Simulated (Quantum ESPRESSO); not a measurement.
# Angle-resolved view of the (001) face of NaBi (slab Na3Bi2), part 2 of 7

Wanted: the bands by layer, the work function or ionisation potential, and valence spectra of the (001) face of NaBi (slab Na3Bi2). Spin–orbit coupling is left out of the bands unless a step names it.

Quantum ESPRESSO 7.5; DFT, LDA, plane waves, JTH PAW datasets, scalar-relativistic.

So far. Step 2 (The crystal that the slab is cut from: self-consistent …): The run ends at a pressure of -2.38 GPa.

### Step 3. The crystal that the slab is cut from: levels for the DOS

The levels for the density of states are solved on the fixed potential, without another SCF cycle.

File nscf.in:

```
&control
  calculation = 'nscf'
  prefix = 'pes'
  outdir = './tmp'
  pseudo_dir = './pp'
  verbosity = 'high'
/
&system
  ibrav = 0
  nat = 2
  ntyp = 2
  ecutwfc = 45.0
  ecutrho = 360.0
  occupations = 'smearing'
  nbnd = 24
  smearing = 'fd'
  degauss = 0.00367
/
&electrons
  conv_thr = 1.2e-08
  mixing_beta = 0.5
  electron_maxstep = 120
  diago_full_acc = .true.
/
ATOMIC_SPECIES
Bi 208.9804 Bi.LDA_PW-JTH.UPF
Na 22.9898 Na.LDA_PW-JTH.UPF
CELL_PARAMETERS angstrom
 3.405203620 0.000000000 0.000000000
 0.000000000 3.405203620 0.000000000
 0.000000000 0.000000000 4.867138620
ATOMIC_POSITIONS crystal
Bi 0.000000000 0.000000000 0.000000000
Na 0.500000000 0.500000000 0.500000000
K_POINTS automatic
14 14 10 0 0 0
```

On the command line:

```
> OMP_NUM_THREADS=1 mpirun -n 4 pw.x -nk 4 -in nscf.in > nscf.out
```

Output:

```text
[banner, memory and clock lines left out]
Program PWSCF v.7.5 starts

          URL

     file Bi.LDA_PW-JTH.UPF: wavefunction(s)  6S 0S 6P 0P 5D 0D renormalized
     file Na.LDA_PW-JTH.UPF: wavefunction(s)  2S 3S 2P 3P renormalized

     Atomic positions and unit cell read from directory:
     ./tmp/pes.save/

     Message from routine setup:
     using ibrav=0 with symmetry is DISCOURAGED, use correct ibrav instead

     G-vector sticks info

     bravais-lattice index     =            0
     lattice parameter (alat)  =       6.4349  a.u.
     unit-cell volume          =     380.8522 (a.u.)^3
     number of atoms/cell      =            2
     number of atomic types    =            2
     number of electrons       =        24.00
     number of Kohn-Sham states=           24
     kinetic-energy cutoff     =      45.0000  Ry
     charge density cutoff     =     360.0000  Ry
     Exchange-correlation= SLA PW NOGX NOGC
                           (   1   4   0   0   0   0   0)

     celldm(1)=   6.434902  celldm(2)=   0.000000  celldm(3)=   0.000000
     celldm(4)=   0.000000  celldm(5)=   0.000000  celldm(6)=   0.000000

     crystal axes: (cart. coord. in units of alat)
               a(1) = (   1.000000   0.000000   0.000000 )
               a(2) = (   0.000000   1.000000   0.000000 )
               a(3) = (   0.000000   0.000000   1.429324 )

     reciprocal axes: (cart. coord. in units 2 pi/alat)
               b(1) = (  1.000000  0.000000  0.000000 )
               b(2) = (  0.000000  1.000000  0.000000 )
               b(3) = (  0.000000  0.000000  0.699632 )

     PseudoPot. # 1 for Bi read from file:
     ./pp/Bi.LDA_PW-JTH.UPF
     Pseudo is Projector augmented-wave + core cor, Zval = 15.0
     Generated using ATOMPAW code
     Shape of augmentation charge: BESSEL
     Using radial grid of 1131 points,  6 beta functions with:
                l(1) =   0
                l(2) =   0
                l(3) =   1
                l(4) =   1
                l(5) =   2
                l(6) =   2
     Q(r) pseudized with 0 coefficients

     PseudoPot. # 2 for Na read from file:
     ./pp/Na.LDA_PW-JTH.UPF
     Pseudo is Projector augmented-wave + core cor, Zval =  9.0
     Generated using ATOMPAW code
     Shape of augmentation charge: SINC**2
     Using radial grid of  969 points,  4 beta functions with:
                l(1) =   0
                l(2) =   0
                l(3) =   1
                l(4) =   1
     Q(r) pseudized with 0 coefficients

     atomic species   valence    mass     pseudopotential
     Bi               15.00   208.98040     Bi( 1.00)
     Na                9.00    22.98980     Na( 1.00)

     16 Sym. Ops., with inversion, found

                                    s                        frac. trans.

      isym =  1     identity

 cryst.   s( 1) = (     1          0          0      )
                  (     0          1          0      )
                  (     0          0          1      )

 cart.    s( 1) = (  1.0000000  0.0000000  0.0000000 )
                  (  0.0000000  1.0000000  0.0000000 )
                  (  0.0000000  0.0000000  1.0000000 )

      isym =  2     180 deg rotation - cart. axis [0,0,1]

 cryst.   s( 2) = (    -1          0          0      )
                  (     0         -1          0      )
                  (     0          0          1      )

 cart.    s( 2) = ( -1.0000000  0.0000000  0.0000000 )
                  (  0.0000000 -1.0000000  0.0000000 )
                  (  0.0000000  0.0000000  1.0000000 )

      isym =  3     180 deg rotation - cart. axis [0,1,0]

 cryst.   s( 3) = (    -1          0          0      )
                  (     0          1          0      )
                  (     0          0         -1      )

 cart.    s( 3) = ( -1.0000000  0.0000000  0.0000000 )
                  (  0.0000000  1.0000000  0.0000000 )
                  (  0.0000000  0.0000000 -1.0000000 )

      isym =  4     180 deg rotation - cart. axis [1,0,0]

 cryst.   s( 4) = (     1          0          0      )
                  (     0         -1          0      )
                  (     0          0         -1      )

 cart.    s( 4) = (  1.0000000  0.0000000  0.0000000 )
                  (  0.0000000 -1.0000000  0.0000000 )
                  (  0.0000000  0.0000000 -1.0000000 )

      isym =  5     180 deg rotation - cart. axis [1,1,0]

 cryst.   s( 5) = (     0          1          0      )
[...]
cart.    s( 5) = (  0.0000000  1.0000000  0.0000000 )
[...]
isym =  6     180 deg rotation - cart. axis [1,-1,0]

 cryst.   s( 6) = (     0         -1          0      )
[...]
cart.    s( 6) = (  0.0000000 -1.0000000  0.0000000 )
[...]
isym =  7      90 deg rotation - cart. axis [0,0,-1]

 cryst.   s( 7) = (     0         -1          0      )
[...]
cart.    s( 7) = (  0.0000000  1.0000000  0.0000000 )
[...]
isym =  8      90 deg rotation - cart. axis [0,0,1]

 cryst.   s( 8) = (     0          1          0      )
[...]
cart.    s( 8) = (  0.0000000 -1.0000000  0.0000000 )
[...]
isym =  9     inversion

 cryst.   s( 9) = (    -1          0          0      )
[...]
cart.    s( 9) = ( -1.0000000  0.0000000  0.0000000 )
[...]
isym = 10     inv. 180 deg rotation - cart. axis [0,0,1]

 cryst.   s(10) = (     1          0          0      )
[...]
cart.    s(10) = (  1.0000000  0.0000000  0.0000000 )
[...]
isym = 11     inv. 180 deg rotation - cart. axis [0,1,0]

 cryst.   s(11) = (     1          0          0      )
[...]
cart.    s(11) = (  1.0000000  0.0000000  0.0000000 )
[...]
isym = 12     inv. 180 deg rotation - cart. axis [1,0,0]

 cryst.   s(12) = (    -1          0          0      )
[...]
cart.    s(12) = ( -1.0000000  0.0000000  0.0000000 )
[...]
isym = 13     inv. 180 deg rotation - cart. axis [1,1,0]

 cryst.   s(13) = (     0         -1          0      )
[...]
cart.    s(13) = (  0.0000000 -1.0000000  0.0000000 )
[...]
isym = 14     inv. 180 deg rotation - cart. axis [1,-1,0]

 cryst.   s(14) = (     0          1          0      )
[...]
cart.    s(14) = (  0.0000000  1.0000000  0.0000000 )
[...]
isym = 15     inv.  90 deg rotation - cart. axis [0,0,-1]

 cryst.   s(15) = (     0          1          0      )
                  (    -1          0          0      )
[...]
-44.6122 -17.1074 -17.0957 -17.0957 -15.2442 -15.0403 -15.0354 -14.9835
   -14.9835  -4.6577   5.3584   7.7539  10.2397  10.2397  13.6161  14.2258
    18.6132  19.1201  19.9391  19.9391  20.0803  20.0803  20.1758  24.2008

     occupation numbers
     1.0000   1.0000   1.0000   1.0000   1.0000   1.0000   1.0000   1.0000
     1.0000   1.0000   1.0000   0.0000   0.0000   0.0000   0.0000   0.0000
     0.0000   0.0000   0.0000   0.0000   0.0000   0.0000   0.0000   0.0000

          k = 0.0000 0.0000 0.0700 (  1923 PWs)   bands (ev):

   -44.6122 -17.1078 -17.0957 -17.0957 -15.2442 -15.0403 -15.0350 -14.9834
   -14.9834  -4.6413   4.9589   8.3191  10.2557  10.2557  13.6528  14.2771
    18.4280  18.4844  19.0743  19.0743  20.9255  21.0766  21.0766  22.9498

     occupation numbers
     1.0000   1.0000   1.0000   1.0000   1.0000   1.0000   1.0000   1.0000
     1.0000   1.0000   1.0000   0.0000   0.0000   0.0000   0.0000   0.0000
     0.0000   0.0000   0.0000   0.0000   0.0000   0.0000   0.0000   0.0000

          k = 0.0000 0.0000 0.1399 (  1928 PWs)   bands (ev):

   -44.6122 -17.1088 -17.0958 -17.0958 -15.2441 -15.0402 -15.0341 -14.9834
   -14.9834  -4.5976   4.2677   9.5073  10.2985  10.2985  13.7546  14.4310
    17.6150  17.9822  18.3022  18.3022  20.9669  22.1323  22.2377  22.2377

     occupation numbers
     1.0000   1.0000   1.0000   1.0000   1.0000   1.0000   1.0000   1.0000
[...]
k = 0.0000 0.0000 0.2099 (  1952 PWs)   bands (ev):

[...]
occupation numbers
[...]
k = 0.0000 0.0000 0.2799 (  1944 PWs)   bands (ev):

[...]
occupation numbers
[...]
k = 0.0000 0.0000-0.3498 (  1964 PWs)   bands (ev):

[...]
occupation numbers
[...]
k = 0.0000 0.0714 0.0000 (  1917 PWs)   bands (ev):

[...]
occupation numbers
[...]
k = 0.0000 0.0714 0.0700 (  1924 PWs)   bands (ev):

[...]
occupation numbers
[...]
k = 0.0000 0.0714 0.1399 (  1933 PWs)   bands (ev):

[...]
occupation numbers
[...]
k = 0.0000 0.0714 0.2099 (  1953 PWs)   bands (ev):

[...]
occupation numbers
[...]
k = 0.0000 0.0714 0.2799 (  1948 PWs)   bands (ev):

[...]
occupation numbers
[...]
k = 0.0000 0.0714-0.3498 (  1948 PWs)   bands (ev):

[...]
occupation numbers
[...]
k = 0.0000 0.1429 0.0000 (  1912 PWs)   bands (ev):

[...]
occupation numbers
[...]
k = 0.0000 0.1429 0.0700 (  1926 PWs)   bands (ev):

[...]
occupation numbers
[...]
k = 0.0000 0.1429 0.1399 (  1942 PWs)   bands (ev):

[...]
occupation numbers
[...]
k = 0.0000 0.1429 0.2099 (  1944 PWs)   bands (ev):

[...]
occupation numbers
[...]
k = 0.0000 0.1429 0.2799 (  1944 PWs)   bands (ev):

[...]
k = 0.0000 0.1429-0.3498 (  1944 PWs)   bands (ev):

[...]
k = 0.0000 0.2143 0.0000 (  1928 PWs)   bands (ev):

[...]
k = 0.0000 0.2143-0.3498 (  1948 PWs)   bands (ev):

[...]
k = 0.0000 0.2857-0.3498 (  1950 PWs)   bands (ev):

[...]
k = 0.0000 0.3571-0.3498 (  1934 PWs)   bands (ev):

[...]
k = 0.0000 0.4286-0.3498 (  1940 PWs)   bands (ev):

[...]
k = 0.0000-0.5000 0.0000 (  1950 PWs)   bands (ev):

[...]
k = 0.0000-0.5000 0.0700 (  1946 PWs)   bands (ev):

[...]
k = 0.0000-0.5000 0.1399 (  1940 PWs)   bands (ev):

[...]
k = 0.0000-0.5000 0.2099 (  1942 PWs)   bands (ev):

[...]
k = 0.0000-0.5000 0.2799 (  1938 PWs)   bands (ev):

[...]
k = 0.0000-0.5000-0.3498 (  1940 PWs)   bands (ev):

[...]
k = 0.0714 0.0714-0.3498 (  1946 PWs)   bands (ev):

[...]
k = 0.0714 0.1429-0.3498 (  1936 PWs)   bands (ev):

[...]
k = 0.0714 0.2143-0.3498 (  1940 PWs)   bands (ev):

[...]
k = 0.0714 0.2857-0.3498 (  1950 PWs)   bands (ev):

[...]
k = 0.0714 0.3571-0.3498 (  1942 PWs)   bands (ev):

[...]
k = 0.0714 0.4286-0.3498 (  1948 PWs)   bands (ev):

[...]
k = 0.0714-0.5000 0.0000 (  1942 PWs)   bands (ev):

[...]
k = 0.0714-0.5000 0.0700 (  1938 PWs)   bands (ev):

[...]
k = 0.0714-0.5000 0.1399 (  1940 PWs)   bands (ev):

[...]
k = 0.0714-0.5000 0.2099 (  1948 PWs)   bands (ev):

[...]
k = 0.0714-0.5000 0.2799 (  1944 PWs)   bands (ev):

[...]
k = 0.0714-0.5000-0.3498 (  1944 PWs)   bands (ev):

[...]
k = 0.1429 0.1429-0.3498 (  1940 PWs)   bands (ev):

[...]
k = 0.1429 0.2143-0.3498 (  1938 PWs)   bands (ev):

[...]
k = 0.1429 0.2857-0.3498 (  1940 PWs)   bands (ev):

[...]
k = 0.1429 0.3571 0.2799 (  1941 PWs)   bands (ev):

[...]
k = 0.1429 0.3571-0.3498 (  1942 PWs)   bands (ev):

[...]
k = 0.1429 0.4286 0.0000 (  1951 PWs)   bands (ev):

[...]
k = 0.1429 0.4286 0.0700 (  1937 PWs)   bands (ev):

[...]
k = 0.1429 0.4286 0.1399 (  1940 PWs)   bands (ev):

[...]
k = 0.1429 0.4286 0.2099 (  1943 PWs)   bands (ev):

[...]
k = 0.1429 0.4286 0.2799 (  1944 PWs)   bands (ev):

[...]
k = 0.1429 0.4286-0.3498 (  1942 PWs)   bands (ev):

[...]
occupation numbers
[...]
k = 0.1429-0.5000 0.0000 (  1938 PWs)   bands (ev):

[...]
occupation numbers
[...]
k = 0.1429-0.5000 0.0700 (  1940 PWs)   bands (ev):

[...]
occupation numbers
[...]
k = 0.1429-0.5000 0.1399 (  1940 PWs)   bands (ev):

[...]
occupation numbers
[...]
k = 0.1429-0.5000 0.2099 (  1944 PWs)   bands (ev):

[...]
occupation numbers
[...]
k = 0.1429-0.5000 0.2799 (  1950 PWs)   bands (ev):

[...]
occupation numbers
[...]
k = 0.1429-0.5000-0.3498 (  1940 PWs)   bands (ev):

[...]
occupation numbers
[...]
0.0000   0.0000   0.0000   0.0000   0.0000   0.0000   0.0000   0.0000

          k = 0.2143 0.2143 0.0000 (  1952 PWs)   bands (ev):

   -44.6103 -17.1151 -17.1132 -17.1043 -15.1349 -15.0846 -15.0052 -15.0047
   -14.9908  -3.7239   6.3989   6.6743   7.1790   9.2586  15.1523  15.4628
    15.8710  15.8928  17.3472  19.6122  19.7283  21.9166  24.3536  25.3607

     occupation numbers
     1.0000   1.0000   1.0000   1.0000   1.0000   1.0000   1.0000   1.0000
     1.0000   1.0000   1.0000   1.0000   0.5654   0.0000   0.0000   0.0000
     0.0000   0.0000   0.0000   0.0000   0.0000   0.0000   0.0000   0.0000

          k = 0.2143 0.2143 0.0700 (  1943 PWs)   bands (ev):

   -44.6103 -17.1149 -17.1131 -17.1044 -15.1349 -15.0846 -15.0051 -15.0049
   -14.9905  -3.7103
```

Wall time 33 s (4 MPI ranks of Intel Xeon Platinum 8488C (Sapphire Rapids), shared host).

Numbers from this step:

| Property | Result |
| --- | --- |
| Fermi energy | 7.192 eV |

(Continued in part 3 of 7.)

[Logs are printed without paths, hosts, clocks, repeated set-up lines and the standing remarks that a program may print on its own settings, such as how far it seeks lower states.]

[Hosts, paths, dates, database ids (printed as entryN), source tags and the programs' standing remarks are cut or masked in the printed files.]

[Maps of the electrostatic potential energy from the unnamed code leave out the sawtooth potential of an applied field or a dipole correction, so their vacuum need not be flat; work functions include it.]
